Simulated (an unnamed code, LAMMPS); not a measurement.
# Glassy 60SiO2-7Al2O3-17Li2O-17SrO (mol %) (89 atoms): a short ab initio trajectory

How do the atoms of glassy 60SiO2-7Al2O3-17Li2O-17SrO (mol %) (89 atoms) move, and what local order do they keep?

Main program and level: unnamed code; Kohn-Sham DFT, PBEsol, PAW (set soft_2), plane waves.

## (1) The structure

The cell holds 89 atoms: 18 Si, 4 Al, 10 Li, 5 Sr and 52 O. Its edges and angles: a = 10.400 Å, b = 10.400 Å, c = 10.400 Å, α = 90.0°, β = 90.0°, γ = 90.0°. 89 atoms (18 Si, 4 Al, 10 Li, 5 Sr, 52 O) placed at random at 2.76 g/cm³, melted at 4000 K for 10 ps at fixed volume with the Morse and Coulomb pair potential with partial charges (Pedone, Malavasi, Menziani, Cormack and Segre, J. Phys. Chem. B 110, 11780 (2006)). Quenched from 4000 K to 300 K at 50 K/ps and fixed volume, held 10 ps at zero pressure.

Before any run, some limits are plain. The quench rate of 50 K/ps far exceeds what a furnace or splat quench reaches, so expect more defects and frozen-in strain than in a real sample. The network of bonds at the start is that of the classical potential that made the cell, and needn't be the one that DFT or experiment would give. Only the Γ point is sampled, in a cell whose shortest periodic width is 10 Å.

## (2) How the cell was made

A classical potential supplies the starting structure, since it reaches far longer times than DFT.

This step: classical MD, Morse and Coulomb pair potential with partial charges (Pedone, Malavasi, Menziani, Cormack and Segre, J. Phys. Chem. B 110, 11780 (2006)) (LAMMPS 22 Jul 2025 - Update 4).

in.lmp reads:

```
# melt-quench of Si18Al4Li10Sr5O52
units metal
atom_style charge
boundary p p p
region box block 0 10.5470 0 10.5470 0 10.5470
create_box 5 box
mass 1 28.0850   # Si
mass 2 26.9815   # Al
mass 3 6.9400   # Li
mass 4 87.6200   # Sr
mass 5 15.9990   # O
create_atoms 1 random 18 272807 NULL overlap 1.5 maxtry 2000
create_atoms 2 random 4 272814 NULL overlap 1.5 maxtry 2000
create_atoms 3 random 10 272821 NULL overlap 1.5 maxtry 2000
create_atoms 4 random 5 272828 NULL overlap 1.5 maxtry 2000
create_atoms 5 random 52 272835 NULL overlap 1.5 maxtry 2000
pair_style hybrid/overlay pedone 5.5 coul/long 8.0
pair_coeff * * coul/long
pair_coeff 1 5 pedone 0.340554 2.006700 2.100000 1   # Si-O
pair_coeff 2 5 pedone 0.361581 1.900442 2.164818 0.9   # Al-O
pair_coeff 3 5 pedone 0.001114 3.429506 2.681360 1   # Li-O
pair_coeff 4 5 pedone 0.019623 1.886000 3.328330 3   # Sr-O
pair_coeff 5 5 pedone 0.042395 1.379316 3.618701 22   # O-O
set type 1 charge 2.4
set type 2 charge 1.8
set type 3 charge 0.6
set type 4 charge 1.2
set type 5 charge -1.2
kspace_style pppm 1.0e-4
neigh_modify delay 0 every 1 check yes
thermo_style custom step time temp pe press density
thermo_modify norm yes
timestep 0.002
thermo 100
# [... 15 lines left out ...]
fix md all nvt temp 4000 300 0.2
run 37000 post no
unfix md
thermo 1666
fix md all npt temp 300 300 0.2 iso 0 0 2
run 5000 post no
unfix md
write_dump all custom glass.dump id type xs ys zs modify sort id
```

Started as:

```console
$ lmp -in in.lmp -log none -nocite
```

Numbers of over 12 decimals in the logs are rounded to 6 here.

What it wrote:

```text
LAMMPS (22 Jul 2025 - Update 4)
Created orthogonal box = (0 0 0) to (10.547 10.547 10.547)
Created 18 atoms
Created 4 atoms
Created 10 atoms
Created 5 atoms
Created 52 atoms
PPPM initialization ...
  G vector (1/distance) = 0.38543114
  grid = 12 12 12
  estimated relative force accuracy = 4.6489011e-05
   Step          Time           Temp          PotEng         Press         Density
         0   0              0             -2.2266248      743219.54      2.7640323
        74   0.148          0             -13.566018     -503.48702      2.7640323
Minimization stats:
  Stopping criterion = energy tolerance
  Energy initial, next-to-last, final =
     -2.22662478986421  -13.5647084337661  -13.5660175005263
  Force two-norm initial, final = 293.18692 1.9806601
  Iterations, force evaluations = 74 98
   Step          Time           Temp          PotEng         Press         Density
[... 7 lines left out ...]
      2499   4.998          4089.3935     -13.185881      57399.533      2.7640323
      3332   6.664          4040.6623     -13.15987       41503.243      2.7640323
      4165   8.33           4361.8999     -13.066565      54665.974      2.7640323
      4998   9.996          3343.3692     -13.096792      37944.071      2.7640323
      5831   11.662         3991.6101     -13.126301      62454.726      2.7640323
[... 1 line left out ...]
   Step          Time           Temp          PotEng         Press         Density
[... 12 lines left out ...]
   Step          Time           Temp          PotEng         Press         Density
[... 1 line left out ...]
     43316   86.632         265.15088     -13.739279     -7171.1413      2.8391425
     44982   89.964         273.89021     -13.737322      12674.018      2.8987096
     46648   93.296         356.1376      -13.737478      1336.0411      2.9039248
     48000   96             269.70089     -13.741754     -2555.1628      2.8832289
```

## (3) Dynamics at 900 K

A Langevin thermostat couples each atom to a heat bath, at the price of damped dynamics. The time step is 1.0 fs.

input.yaml reads:

```yaml
crystal:
  lattice:
    - [10.39961, 0.0, 0.0]
    - [0.0, 10.39961, 0.0]
    - [0.0, 0.0, 10.39961]
  atoms:
    - { symbol: Si, position: [0.38473, 0.03812, 0.25033] }
    - { symbol: Si, position: [0.36754, 0.02923, 0.95138] }
    - { symbol: Si, position: [0.25817, 0.98949, 0.51918] }
    - { symbol: Si, position: [0.52616, 0.37783, 0.07474] }
    - { symbol: Si, position: [0.54009, 0.90494, 0.57802] }
    - { symbol: Si, position: [0.3785, 0.74012, 0.2399] }
    - { symbol: Si, position: [0.29139, 0.74968, 0.94876] }
    - { symbol: Si, position: [0.87708, 0.08611, 0.3618] }
    - { symbol: Si, position: [0.60195, 0.21278, 0.37482] }
    - { symbol: Si, position: [0.04236, 0.19851, 0.58748] }
    - { symbol: Si, position: [0.07164, 0.54232, 0.16272] }
    - { symbol: Si, position: [0.64152, 0.62494, 0.19468] }
    - { symbol: Si, position: [0.22787, 0.41727, 0.53773] }
    - { symbol: Si, position: [0.91171, 0.63467, 0.57702] }
    - { symbol: Si, position: [0.74723, 0.84592, 0.01571] }
    - { symbol: Si, position: [0.04695, 0.83416, 0.08768] }
    - { symbol: Si, position: [0.27941, 0.37175, 0.25877] }
    - { symbol: Si, position: [0.6446, 0.11161, 0.98562] }
    - { symbol: Al, position: [0.93457, 0.10207, 0.85294] }
    - { symbol: Al, position: [0.77698, 0.8749, 0.72043] }
    - { symbol: Al, position: [0.16415, 0.70554, 0.46261] }
    - { symbol: Al, position: [0.08526, 0.11975, 0.1438] }
    - { symbol: Li, position: [0.61358, 0.65952, 0.76794] }
    - { symbol: Li, position: [0.62114, 0.93395, 0.2585] }
    - { symbol: Li, position: [0.41633, 0.48527, 0.78981] }
    - { symbol: Li, position: [0.33725, 0.69026, 0.67218] }
    - { symbol: Li, position: [0.05375, 0.82349, 0.70349] }
    - { symbol: Li, position: [0.90315, 0.73243, 0.32029] }
    - { symbol: Li, position: [0.10373, 0.5903, 0.85494] }
    - { symbol: Li, position: [0.80992, 0.45678, 0.35118] }
    - { symbol: Li, position: [0.76693, 0.8288, 0.43676] }
    - { symbol: Li, position: [0.01648, 0.32341, 0.33566] }
    - { symbol: Sr, position: [0.46239, 0.2199, 0.72848] }
    - { symbol: Sr, position: [0.20425, 0.33082, 0.89236] }
    - { symbol: Sr, position: [0.85497, 0.31525, 0.08724] }
    - { symbol: Sr, position: [0.75729, 0.33187, 0.66427] }
    - { symbol: Sr, position: [0.58885, 0.56406, 0.49367] }
    - { symbol: O, position: [0.40254, 0.98236, 0.5852] }
    - { symbol: O, position: [0.57061, 0.22396, 0.5262] }
    - { symbol: O, position: [0.49988, 0.65123, 0.26841] }
    - { symbol: O, position: [0.65017, 0.96551, 0.66445] }
    - { symbol: O, position: [0.3104, 0.63366, 0.85355] }
    - { symbol: O, position: [0.26441, 0.74376, 0.33548] }
    - { symbol: O, position: [0.99148, 0.214, 0.72947] }
    - { symbol: O, position: [0.50989, 0.76303, 0.62782] }
    - { symbol: O, position: [0.16586, 0.1072, 0.5624] }
    - { symbol: O, position: [0.51425, 0.0716, 0.91741] }
    - { symbol: O, position: [0.69285, 0.99424, 0.06262] }
    - { symbol: O, position: [0.6739, 0.73948, 0.09414] }
    - { symbol: O, position: [0.84183, 0.50762, 0.53845] }
    - { symbol: O, position: [0.81136, 0.75666, 0.60886] }
    - { symbol: O, position: [0.58917, 0.89776, 0.4378] }
    - { symbol: O, position: [0.34595, 0.07564, 0.09849] }
    - { symbol: O, position: [0.72764, 0.1319, 0.35084] }
    - { symbol: O, position: [0.0111, 0.66763, 0.46269] }
    - { symbol: O, position: [0.49751, 0.13598, 0.29537] }
    - { symbol: O, position: [0.73734, 0.64849, 0.30971] }
    - { symbol: O, position: [0.41494, 0.36956, 0.18177] }
    - { symbol: O, position: [0.17987, 0.26223, 0.19674] }
    - { symbol: O, position: [0.93306, 0.15304, 0.49336] }
    - { symbol: O, position: [0.58802, 0.4753, 0.72847] }
    - { symbol: O, position: [0.28757, 0.10232, 0.85733] }
    - { symbol: O, position: [0.1956, 0.5059, 0.24098] }
    - { symbol: O, position: [0.62621, 0.49096, 0.11346] }
    - { symbol: O, position: [0.30736, 0.36662, 0.40761] }
    - { symbol: O, position: [0.43103, 0.88893, 0.21109] }
    - { symbol: O, position: [0.23998, 0.57252, 0.5279] }
    - { symbol: O, position: [0.36689, 0.87992, 0.92856] }
    - { symbol: O, position: [0.02489, 0.14832, 0.9884] }
    - { symbol: O, position: [0.09574, 0.34178, 0.52336] }
    - { symbol: O, position: [0.62461, 0.24358, 0.06683] }
    - { symbol: O, position: [0.77453, 0.1436, 0.89349] }
    - { symbol: O, position: [0.13939, 0.79452, 0.9669] }
    - { symbol: O, position: [0.11214, 0.95595, 0.15151] }
    - { symbol: O, position: [0.90021, 0.85733, 0.04907] }
    - { symbol: O, position: [0.32502, 0.69907, 0.09439] }
    - { symbol: O, position: [0.45004, 0.36124, 0.94906] }
    - { symbol: O, position: [0.2935, 0.03199, 0.37083] }
    - { symbol: O, position: [0.28971, 0.36809, 0.66367] }
    - { symbol: O, position: [0.95546, 0.14941, 0.245] }
    - { symbol: O, position: [0.95258, 0.46768, 0.23537] }
    - { symbol: O, position: [0.65428, 0.355, 0.33624] }
    - { symbol: O, position: [0.72061, 0.8193, 0.86902] }
    - { symbol: O, position: [0.08048, 0.48935, 0.01867] }
    - { symbol: O, position: [0.03936, 0.69783, 0.16371] }
    - { symbol: O, position: [0.99827, 0.62482, 0.70824] }
    - { symbol: O, position: [0.18462, 0.85268, 0.54719] }
    - { symbol: O, position: [0.89372, 0.93634, 0.36487] }
    - { symbol: O, position: [0.92328, 0.96324, 0.758] }
kpoints:
  mp_grid: { grid: [1, 1, 1] }
hamiltonian:
  xc: pbesol
scf:
  occupations: { method: gaussian, width: 0.05 }
output:
  forces: true
md:
  timestep: 1.0
  n_steps: 200
  ensemble: nvt_langevin
  temperature: 900
  initial_velocities: maxwell_boltzmann
  seed: 3345
```

Started as:

```console
$ dft run input.yaml --threads 4 --pin off --max-ram 8192MiB --backend cpu --events-out ev --progress --plain --runs-dir out
```

What it wrote:

```text
Warning: md: disabling space-group detection — thermal motion breaks the input geometry's symmetry, so no spatial operation reduces the k-mesh or symmetrises the density; time reversal is kept, so that k and −k are solved as one point where they differ and the mesh holds both, and exact exchange and, on two spinor components, a DFT+U term hold to it where the run has them: [...]
Engine: dft, aarch64-unknown-linux-gnu
Pseudopotentials: kind: paw
Pseudopotential: Si, paw, valence charge 4, recommended cutoff 420 eV (normal), Si.paw
Pseudopotential: Al, paw, valence charge 3, recommended cutoff 420 eV (normal), Al.paw
Pseudopotential: Li, paw, valence charge 3, recommended cutoff 420 eV (normal), Li.paw
Pseudopotential: Sr, paw, valence charge 10, recommended cutoff 420 eV (normal), Sr.paw
Pseudopotential: O, paw, valence charge 6, recommended cutoff 420 eV (normal), O.paw
[... 3 lines on functional and potentials left out ...]
Crystal: 89 atoms, lattice volume = 1124.737 Å³
Basis set: ecut = 420 eV, 21975 PW (Γ), exchange–correlation on 144×144×144 points (8 copies of the dense FFT grid, shifted against one another)
Bands: 327, of which v1, the nominal top of the filled ones, is band 238 counted from 1 (237 counted from 0)
Symmetry: 1 space group operations
k-points: 1
[... 15 lines on functional and potentials left out ...]
Initial density: superposition of atomic densities (neutral atoms: chi_scale 0, normalization atom), corrected by the library's trained network
Initial wavefunctions: pseudopotential atomic-orbital guess
Functional: x = pbesol(κ = 0.804, μ = 0.123457), c = pbesol(β = 0.046)
SCF iter   1: F=—  HF=-62043.398906 eV  |F-HF|=—  |Δ(HF+E_count)|=         —  Δρ=1.18e-2  dr2=1.25e0  ethr=1.77e-3  ⟨swp⟩=8.0  Hψ=1826  notcnv=0  defer=25
preconditioner: auto → Resta (q_TF=auto, 2.364 Å⁻¹)  ε∞=3.3  [insulator: Δε(μ)=2.840 eV  Ē_g=15.419 eV  σ=0.050 eV  W_gap=1.00  n_scr=250 (ndim 8)  ℏωp=23.4 eV  f_vac=0.086  D(μ)=0.00/eV (n_scr^D=0)  ε∞_Penn≈3.3]
SCF iter   2: F=—  HF=-62043.053838 eV  |F-HF|=—  |Δ(HF+E_count)|=   3.45e-1  Δρ=2.21e-3  dr2=3.55e-2  ethr=2.62e-4  ⟨swp⟩=2.0  Hψ=537  notcnv=0  defer=85
SCF iter   3: F=—  HF=-62043.050884 eV  |F-HF|=—  |Δ(HF+E_count)|=   2.95e-3  Δρ=9.22e-4  dr2=1.00e-2  ethr=7.46e-6  ⟨swp⟩=2.0  Hψ=422  notcnv=0  defer=85
SCF iter   4: F=—  HF=-62043.051921 eV  |F-HF|=—  |Δ(HF+E_count)|=   1.04e-3  Δρ=6.59e-4  dr2=5.05e-3  ethr=2.11e-6  ⟨swp⟩=2.0  Hψ=415  notcnv=0  defer=85
SCF iter   5: F=—  HF=-62043.051407 eV  |F-HF|=—  |Δ(HF+E_count)|=   5.14e-4  Δρ=1.61e-4  dr2=3.62e-4  ethr=1.06e-6  ⟨swp⟩=2.0  Hψ=415  notcnv=0  defer=85
SCF iter   6: F=—  HF=-62043.051453 eV  |F-HF|=—  |Δ(HF+E_count)|=   4.58e-5  Δρ=8.25e-5  dr2=8.62e-5  ethr=7.61e-8  ⟨swp⟩=2.0  Hψ=550  notcnv=0  defer=85
SCF iter   7: F=—  HF=-62043.053030 eV  |F-HF|=—  |Δ(HF+E_count)|=   1.58e-3  Δρ=2.18e-5  dr2=6.70e-6  ethr=1.81e-8  ⟨swp⟩=2.0  Hψ=478  notcnv=0  defer=85
SCF iter   8: F=—  HF=-62043.053038 eV  |F-HF|=—  |Δ(HF+E_count)|=   8.24e-6  Δρ=1.49e-5  dr2=2.38e-6  ethr=1.41e-9  ⟨swp⟩=2.0  Hψ=449  notcnv=0  defer=85
SCF iter   9: F=—  HF=-62043.053040 eV  |F-HF|=—  |Δ(HF+E_count)|=   1.30e-6  Δρ=4.13e-6  dr2=2.80e-7  ethr=4.99e-10  ⟨swp⟩=2.0  Hψ=449  notcnv=0  defer=85
SCF iter  10: F=-62043.053040 eV  HF=-62043.053040 eV  |F-HF|=1.07e-7  |Δ(HF+E_count)|=   5.30e-7  Δρ=2.19e-6  dr2=7.11e-8  ethr=1.87e-11  ⟨swp⟩=4.0  Hψ=971  notcnv=0
SCF 1 converged in 10 iterations: F = -62043.053040 eV  dr2 = 7.11e-8
  greatest PAW one-centre occupation: 1.000 electrons in one spin orbital (limit 2), on the Li atom at site 29 (counted from 0), in its partial waves of l = 0
md step     0: t =     0.00 fs  T =   889.9 K  F+E_penalty+E_count = -62043.05304017 eV  E_kin = 10.237392 eV  (10 SCF iters)
[... from here on, the SCF cycles and remarks between the steps are left out ...]
md step     1: t =     1.00 fs  T =   882.2 K  F+E_penalty+E_count = -62043.10386942 eV  E_kin = 10.149236 eV  (9 SCF iters)
md step     2: t =     2.00 fs  T =   867.4 K  F+E_penalty+E_count = -62043.14392900 eV  E_kin = 9.978976 eV  (9 SCF iters)
md step     3: t =     3.00 fs  T =   892.0 K  F+E_penalty+E_count = -62043.16919057 eV  E_kin = 10.261195 eV  (9 SCF iters)
md step     4: t =     4.00 fs  T =   916.6 K  F+E_penalty+E_count = -62043.14782217 eV  E_kin = 10.544999 eV  (9 SCF iters)
md step     5: t =     5.00 fs  T =   915.6 K  F+E_penalty+E_count = -62043.08957622 eV  E_kin = 10.533677 eV  (7 SCF iters)
md step     6: t =     6.00 fs  T =   881.4 K  F+E_penalty+E_count = -62043.01873058 eV  E_kin = 10.140306 eV  (7 SCF iters)
md step     7: t =     7.00 fs  T =   875.4 K  F+E_penalty+E_count = -62042.92550534 eV  E_kin = 10.070308 eV  (7 SCF iters)
md step     8: t =     8.00 fs  T =   859.1 K  F+E_penalty+E_count = -62042.80031500 eV  E_kin = 9.883480 eV  (7 SCF iters)
md step     9: t =     9.00 fs  T =   822.6 K  F+E_penalty+E_count = -62042.65385925 eV  E_kin = 9.462973 eV  (6 SCF iters)
md step    10: t =    10.00 fs  T =   806.1 K  F+E_penalty+E_count = -62042.51347692 eV  E_kin = 9.273236 eV  (9 SCF iters)
md step    11: t =    11.00 fs  T =   797.0 K  F+E_penalty+E_count = -62042.39673545 eV  E_kin = 9.168225 eV  (7 SCF iters)
md step    12: t =    12.00 fs  T =   816.2 K  F+E_penalty+E_count = -62042.27779982 eV  E_kin = 9.389583 eV  (7 SCF iters)
md step    13: t =    13.00 fs  T =   816.3 K  F+E_penalty+E_count = -62042.12387317 eV  E_kin = 9.390470 eV  (6 SCF iters)
md step    14: t =    14.00 fs  T =   802.2 K  F+E_penalty+E_count = -62041.93551999 eV  E_kin = 9.229104 eV  (7 SCF iters)
md step    15: t =    15.00 fs  T =   760.9 K  F+E_penalty+E_count = -62041.71606585 eV  E_kin = 8.753257 eV  (6 SCF iters)
md step    16: t =    16.00 fs  T =   739.3 K  F+E_penalty+E_count = -62041.47404577 eV  E_kin = 8.505291 eV  (7 SCF iters)
md step    17: t =    17.00 fs  T =   727.6 K  F+E_penalty+E_count = -62041.22290719 eV  E_kin = 8.370946 eV  (6 SCF iters)
md step    18: t =    18.00 fs  T =   705.3 K  F+E_penalty+E_count = -62040.99584486 eV  E_kin = 8.114163 eV  (7 SCF iters)
md step    19: t =    19.00 fs  T =   677.2 K  F+E_penalty+E_count = -62040.80561947 eV  E_kin = 7.791017 eV  (6 SCF iters)
md step    20: t =    20.00 fs  T =   650.8 K  F+E_penalty+E_count = -62040.68054921 eV  E_kin = 7.487185 eV  (8 SCF iters)
md step    21: t =    21.00 fs  T =   648.1 K  F+E_penalty+E_count = -62040.63699083 eV  E_kin = 7.456079 eV  (6 SCF iters)
md step    22: t =    22.00 fs  T =   652.6 K  F+E_penalty+E_count = -62040.64708105 eV  E_kin = 7.507847 eV  (6 SCF iters)
md step    23: t =    23.00 fs  T =   665.3 K  F+E_penalty+E_count = -62040.72330073 eV  E_kin = 7.654244 eV  (7 SCF iters)
[...]
md step   193: t =   193.00 fs  T =   937.2 K  F+E_penalty+E_count = -62040.88374319 eV  E_kin = 10.781963 eV  (6 SCF iters)
md step   194: t =   194.00 fs  T =   914.3 K  F+E_penalty+E_count = -62040.83126551 eV  E_kin = 10.518500 eV  (7 SCF iters)
md step   195: t =   195.00 fs  T =   931.2 K  F+E_penalty+E_count = -62040.79192780 eV  E_kin = 10.713124 eV  (6 SCF iters)
md step   196: t =   196.00 fs  T =   941.2 K  F+E_penalty+E_count = -62040.74258364 eV  E_kin = 10.827640 eV  (7 SCF iters)
md step   197: t =   197.00 fs  T =   932.0 K  F+E_penalty+E_count = -62040.68619657 eV  E_kin = 10.722125 eV  (6 SCF iters)
md step   198: t =   198.00 fs  T =   910.6 K  F+E_penalty+E_count = -62040.63536650 eV  E_kin = 10.475554 eV  (6 SCF iters)
md step   199: t =   199.00 fs  T =   930.9 K  F+E_penalty+E_count = -62040.58863779 eV  E_kin = 10.708888 eV  (7 SCF iters)
md step   200: t =   200.00 fs  T =   927.9 K  F+E_penalty+E_count = -62040.52850346 eV  E_kin = 10.674149 eV  (8 SCF iters)
SCF converged after 8 iterations
Free energy (F): -62040.528503 eV
Harris-Foulkes:  -62040.528503 eV  (|F-HF|=7.66e-8)
Internal energy: -62040.528503 eV  (E = F + TS)
E sigma→0 (E₀):  -62040.528503 eV
Fermi energy:    6.404910 eV
--- Per-component energies (eV) ---
  E_band       = -2536.781005
  E_kinetic    = 11558.473427
  E_local      = -29141.971191  (includes V_loc(G=0)·N_el)
  E_nonlocal   = 3670.790782
  E_hartree    = 10236.102574
  E_xc         = -5933.756020
  E_vxc        = -6818.053472  (∫ρ·V_xc dr)
  E_paw        = -32172.464905  (= ΣΔE_a)
  E_vpaw       = -2278.358067  (= ΣTr[D̂ρ^β])
  E_aug_tail   = 0.130690  (compensation charges beyond the density's cutoff)
  E_ewald      = -20260.985217
  E_core_change = 3.151356  (= ΣΔE_core)
  E_smearing   = -0.000000  (= −TS)
  E_closure    = 0.000000  (closes the sum)
  Σ components = -62040.528503   (vs F -62040.528503, Δ=0.00e0)
--- Forces (eV/Å), atoms counted from 1 ---
  atom   1  Si     0.10863258     2.06033759     1.34599772
  atom   2  Si     0.79787342    -3.14081632    -0.08563284
  atom   3  Si    -0.33473352     0.75444313    -1.98140627
  atom   4  Si     0.90553688     0.45269641     5.51195005
  atom   5  Si    -2.07747905    -2.32526745    -2.57544008
  atom   6  Si     0.29932529    -0.84050862     1.67675090
  atom   7  Si    -0.89701841    -0.32042571    -2.53034819
  atom   8  Si    -1.15294434     3.76798143     0.61784409
  atom   9  Si    -0.99897192     1.60879519    -1.14048472
  atom  10  Si    -1.45501610     2.31947468    -0.48429222
  atom  11  Si     0.61446789    -3.56139906     0.66664140
  atom  12  Si    -1.00685343     1.67633515     0.20846974
  atom  13  Si     0.44493166     3.93032917     0.27508996
  atom  14  Si     0.30363486     1.63122909    -0.34696960
[...]
atom  88  O     -0.44094656    -1.11555462     0.67662588
  atom  89  O      2.66550804     2.23326106     0.11837373
  max |Σ_I F_I| component: 1.18e-4 eV/Å
--- MD trajectory: 200 steps, t = 0.0 → 200.0 fs ---
  final state: T = 927.9 K   F+E_penalty+E_count = -62040.52850346 eV   E_kin = 10.674149 eV
```

Wall time 23 min (4 threads of Arm Neoverse V2, shared host); peak memory 1.5 GiB; 90 min of CPU time.

The program notes that it switched symmetry off.

The trajectory, sampled:

```tsv
time (fs)	T (K)	potential (meV/atom)
0.0	890	0.0
13.0	816	10.4
27.0	740	19.0
40.0	689	28.7
53.0	782	24.9
67.0	965	8.5
80.0	764	33.2
93.0	876	26.2
107.0	888	12.8
120.0	765	31.4
133.0	754	37.1
147.0	856	34.5
160.0	792	43.7
173.0	1045	19.0
187.0	906	25.8
200.0	928	28.4
```

Mean square displacement from the first frame to the last: Si 0.064 Å², Al 0.043 Å², Li 0.31 Å², Sr 0.12 Å², O 0.17 Å².

(Part 1 of 3 ends here.)

[Logs are printed without paths, hosts, clocks, repeated set-up lines and the standing remarks that a program may print on its own settings, such as how far it seeks lower states.]

[Hosts, paths, dates, database ids (printed as entryN), source tags and the programs' standing remarks are cut or masked in the printed files.]
